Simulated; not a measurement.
# The E2g Raman line of hexagonal ruthenium as a pressure gauge: Grüneisen parameter, shift per GPa and frequency under strong compression

Hexagonal close-packed ruthenium has one first-order Raman line, the E2g mode, in which neighbouring close-packed planes slide against each other. Pressure stiffens this motion and raises the line, so a spectrum can show how hard the metal is being squeezed. To use it as a gauge one needs the shift for each GPa, and the range over which a straight line will do. The first attempt below at the shift per GPa contains an error, which a check against the raw frequencies exposes and which is then corrected.

## Three volumes near rest

| quantity | symbol | value | unit | origin |
| --- | --- | --- | --- | --- |
| volume ratio of the withheld run | $V^*/V_0$ | 0.92 | – | imposed in the run |
| its pressure | $P^*$ | 35.38 | GPa | computed [1] |
| shift read from a spectrum | $\Delta\omega$ | 1.5 | cm⁻¹ | chosen condition |

[1] Computed: unnamed code, plane waves and PAW, PBEsol, linear response at the zone centre, on cells relaxed at the same level.

The frequencies and pressures are computed with the PBEsol functional. Starting structures of one or more of the runs came from the Crystallography Open Database. At each volume the cell shape and the atoms were relaxed, so the axial ratio was free and the derivatives belong to hydrostatic stress.

Frequency and pressure near rest (shape and atoms relaxed at each volume) (computed: unnamed code, plane waves and PAW, PBEsol, linear response at the zone centre, on cells relaxed at the same level):

| V/V₀ | ln(V/V₀) | P (GPa) | ω (cm⁻¹) | ln ω |
| --- | --- | --- | --- | --- |
| 0.98 | −0.02020 | 7.374 | 213.71 | 5.36462 |
| 1.00 | 0.00000 | 0.001 | 207.52 | 5.33523 |
| 1.02 | 0.01980 | −6.561 | 201.53 | 5.30594 |

Two logarithmic derivatives describe the response to compression:

$$\gamma=-\frac{\mathrm d\ln\omega}{\mathrm d\ln V},\qquad B=-\frac{\mathrm dP}{\mathrm d\ln V}.$$

Both are replaced by differences between the outer rows, which approximate the slopes at rest:

$$\gamma=-\frac{5.30594-5.36462}{0.01980-(-0.02020)}=1.467,$$

$$B_0=-\frac{(-6.561)-7.374}{0.01980-(-0.02020)}\ \text{GPa}=348.4\ \text{GPa}.$$

## The shift for each GPa

Pressure shortens the lattice constant $a$, and $\gamma$ tells how the frequency answers to that shortening. The bulk modulus, however, is defined with the volume, and $\mathrm d\ln V=3\,\mathrm d\ln a$. A factor of 3 therefore joins the two:

$$\frac{\mathrm d\omega}{\mathrm dP}=\frac{3\gamma\omega_0}{B_0}=\frac{3\times1.467\times207.52}{348.4}=2.62\ \text{cm}^{-1}/\text{GPa}.$$

The same slope can be read from the table without $\gamma$ or $B_0$. The change in frequency between the outer rows, divided by the change in pressure, is

$$\frac{213.71-201.53}{7.374-(-6.561)}=0.874\ \text{cm}^{-1}/\text{GPa}.$$

This is three times smaller, far too large a gap for rounding or curvature.

The fault lies in the meaning given to $\gamma$. It was computed from differences in $\ln V$, so it already refers to the volume and needs no conversion. Even a parameter defined with $\ln a$ would have to be divided by 3, not multiplied, before use with $B_0$, and that only for uniform scaling of the cell. With both derivatives taken in $\ln V$, the volume cancels from their ratio:

$$\frac{\mathrm d\omega}{\mathrm dP}=\frac{\gamma\omega_0}{B_0}=\frac{1.467\times207.52}{348.4}=0.874\ \text{cm}^{-1}/\text{GPa}.$$

## The pressure behind a small shift

A measured shift of 1.5 cm⁻¹ then stands for

$$P=\frac{\Delta\omega}{\mathrm d\omega/\mathrm dP}=\frac{1.500}{0.874}\ \text{GPa}=1.72\ \text{GPa}.$$

The reading of the spectrum matters here: an error of 0.5 cm⁻¹ in the shift changes the pressure by about 0.6 GPa.

## The frequency at 0.92 of the rest volume

If $\gamma$ stays constant, its definition integrates to a power law:

$$\omega^*_{(1)}=\omega_0\left(\frac{V^*}{V_0}\right)^{-\gamma}=207.52\times0.9200^{-1.467}=234.5\ \text{cm}^{-1},$$

a shift of 27.0 cm⁻¹ from rest.

The middle row shows whether $\gamma$ does stay constant. On the compressed and the expanded side,

$$\gamma_-=-\frac{5.33523-5.36462}{0-(-0.02020)}=1.455,\qquad
\gamma_+=-\frac{5.30594-5.33523}{0.01980-0}=1.479.$$

These values belong to the midpoints of their intervals, which lie half the full span apart:

$$\gamma'=\frac{\mathrm d\gamma}{\mathrm d\ln V}=\frac{1.479-1.455}{(0.01980-(-0.02020))/2}=1.2.$$

Thus $\gamma$ falls slightly on compression. With $L=\ln(V/V_0)$ and $\gamma$ varying linearly in $L$, integration gives

$$\ln\omega=\ln\omega_0-\gamma L-\tfrac12\gamma' L^2.$$

At the strong compression $L=-0.08338$ and $L^2=0.006952$, so the last term is $1.2\times0.006952/2=0.004171$:

$$\omega^*_{(2)}=207.52\times\exp(1.467\times0.08338-0.004171)=233.5\ \text{cm}^{-1},$$

a shift of 26.0 cm⁻¹.

The straight-line gauge uses the pressure of this state instead of its volume:

$$\omega^*_{(3)}=207.52+0.874\times35.38=238.4\ \text{cm}^{-1},$$

a shift of 30.9 cm⁻¹.

## Against the full calculation

The reference is a direct calculation at the compressed volume, at the same level as the three runs near rest. It tests the extrapolation, not PBEsol against a measurement.

| quantity | by hand | reference | unit | hand value less reference |
| --- | --- | --- | --- | --- |
| frequency at V/V₀ = 0.92, constant γ | 234.5 | 233.5 (a) | cm⁻¹ | +1.0 (+0.4 %) |
| frequency at V/V₀ = 0.92, γ with its drift | 233.5 | 233.5 (a) | cm⁻¹ | 0 (+0.0 %) |
| frequency at V/V₀ = 0.92, linear in pressure | 238.4 | 233.5 (a) | cm⁻¹ | +4.9 (+2.1 %) |
| shift from rest, constant γ | 27.0 | 25.9 (a) | cm⁻¹ | +1.1 (+4.2 %) |

(a) Full calculation of the withheld run, as in [1].

The law with drifting $\gamma$ agrees within rounding. The drift is a delicate number: an error of only 0.05 cm⁻¹ in the middle frequency would change $\gamma'$ by about its whole value and the prediction by about 1 cm⁻¹. Rounding of the tabulated frequencies alone allows an error of about 0.2 cm⁻¹, so agreement in the last digit could not be counted on beforehand. Full calculations at volumes further from rest give nearly the same drift, which supports the value used here.

The straight line overshoots by 4.9 cm⁻¹, and the data show why. At constant $B_0$, the pressure would produce a logarithmic compression of $35.38/348.4=0.1015$, whereas the run has 0.08338. The excess of about 0.018, multiplied by $\gamma\omega_0\approx300$ cm⁻¹, accounts for an overshoot of roughly 5.5 cm⁻¹. Ignoring the growth of $\omega$ itself takes away about 1.6 cm⁻¹, and ignoring the fall of $\gamma$ adds back about 1 cm⁻¹.

Read backwards, the straight line would assign the reference shift a pressure of $25.9/0.874$, or only about 30 GPa, well below the 35.38 GPa of the run. This relative error grows roughly in proportion to pressure, so for the small shift treated above it is only about one per cent. At strong compression the measured frequency should first be turned into a volume, and an equation of state then gives the pressure.

## Using the gauge on a real sample

The frequencies are harmonic, adiabatic values at the static PBEsol volume. In a metal they also depend on the sampling and smearing of states at the Fermi level, and light scattering can see a somewhat different, non-adiabatic frequency. It is therefore safer to measure the unstressed line on the same instrument and take only the slope from the calculation. An error of a few per cent in $\gamma$, $\omega_0$ or $B_0$ passes in equal proportion into the inferred pressure.

The slope holds for hydrostatic stress. In a film or under a contact, the non-hydrostatic part shifts the line by other coefficients, and unequal stresses within the basal plane can split the doublet. Laser heating normally lowers the line and so hides part of the pressure.

## What the result says about ruthenium

Since $\omega^2$ is proportional to the restoring force constant at fixed mass, $\gamma\approx1.5$ means that the resistance to sliding of the close-packed planes grows roughly as the inverse cube of the volume. The behaviour near rest carries over to an 8 % compression with only a small drift, so the computed endpoint gives no sign of this mode softening. The bending of the pressure gauge comes mainly from the stiffening of the crystal as a whole, not from a change in how the sliding mode responds to volume.

Wall times in the study that this comes from, which may hold more runs than are used here (PBEsol, Ru, 2 atoms, cutoff 420 eV), all on 4 threads of Arm Neoverse V1, shared host:

| run | k-mesh | runs | wall time |
| --- | --- | --- | --- |
| cell relaxation | 18×18×10 | 1 | 8.9 s |
| cell relaxation | 18×18×12 | 10 | 6.9 to 9 s each |
| DFPT phonons | 18×18×12 | 10 | 27 to 31 s each |
